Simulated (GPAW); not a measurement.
Two runs for the I K edge of atom 1 in CuI (P4/nmm). Run A: GPAW, LDA, full core hole (charged cell), 16-atom cell with 8.2 Å between holes, 2×2×2 k points, dipole transitions, Gaussian full width 10.6 eV. Run B has a fault in its input.

Energy from the lowest empty level; intensity scaled to a mean of 1 over the first 20 eV:

```csv
E (eV),A,B
-2.0,0.39,0.26
-1.0,0.49,0.35
0.0,0.60,0.45
1.0,0.71,0.57
2.0,0.80,0.70
3.0,0.89,0.84
4.0,0.96,0.97
5.0,1.01,1.09
6.0,1.05,1.19
7.0,1.07,1.24
8.0,1.07,1.26
9.0,1.07,1.24
10.0,1.06,1.18
11.0,1.06,1.11
12.0,1.05,1.02
13.0,1.04,0.95
14.0,1.04,0.90
15.0,1.04,0.88
16.0,1.04,0.89
17.0,1.05,0.94
18.0,1.05,1.03
19.0,1.06,1.12
20.0,1.07,1.22
21.0,1.07,1.31
22.0,1.07,1.37
23.0,1.08,1.40
24.0,1.08,1.39
25.0,1.07,1.34
26.0,1.07,1.26
27.0,1.07,1.17
28.0,1.06,1.06
29.0,1.06,0.95
30.0,1.05,0.85
31.0,1.03,0.76
32.0,1.01,0.69
```

Question: What went wrong in run B?

The spectrum is summed over the zone centre alone. Against the first run the r.m.s. difference is 17 %. The highest intensity below 24 eV goes from 23.4 eV (1.08) to 23.2 eV (1.40). Other settings could leave a like mark; this is the one that was changed.

Measured cost of the runs behind these results (GPAW, LDA, CuI, cutoff 430 eV), all on 4 MPI ranks of Arm Neoverse V2, shared host:

| run | atoms | k-mesh | spectrum's k-mesh | empty bands | core hole | wall time |
| --- | --- | --- | --- | --- | --- | --- |
| SCF | 4 | 6×6×4 | – | – | – | 9.6 s |
| core-level spectrum | 16 | 2×2×2 | 2×2×2 | 263 | FCH | 4.4 min |
| core-level spectrum (altered settings) | 16 | 2×2×2 | 1×1×1 | 263 | FCH | 58 s |

[Banner, clock and machine lines of the logs are left out without a mark of their own.]

[Logs are printed without paths, hosts, clocks, repeated set-up lines and the standing remarks that a program may print on its own settings, such as how far it seeks lower states.]

[Hosts, paths, dates, database ids (printed as entryN), source tags and the programs' standing remarks are cut or masked in the printed files.]

[Lists of maxima count a maximum above −3 eV only where it reaches 4 % of the highest in the window and stands out from its surroundings by 2 % of it (1.5 % where it reaches 55 %); shoulders and weaker maxima are passed over, and of the rest the first, up to two pre-edge ones and the few strongest are named.]
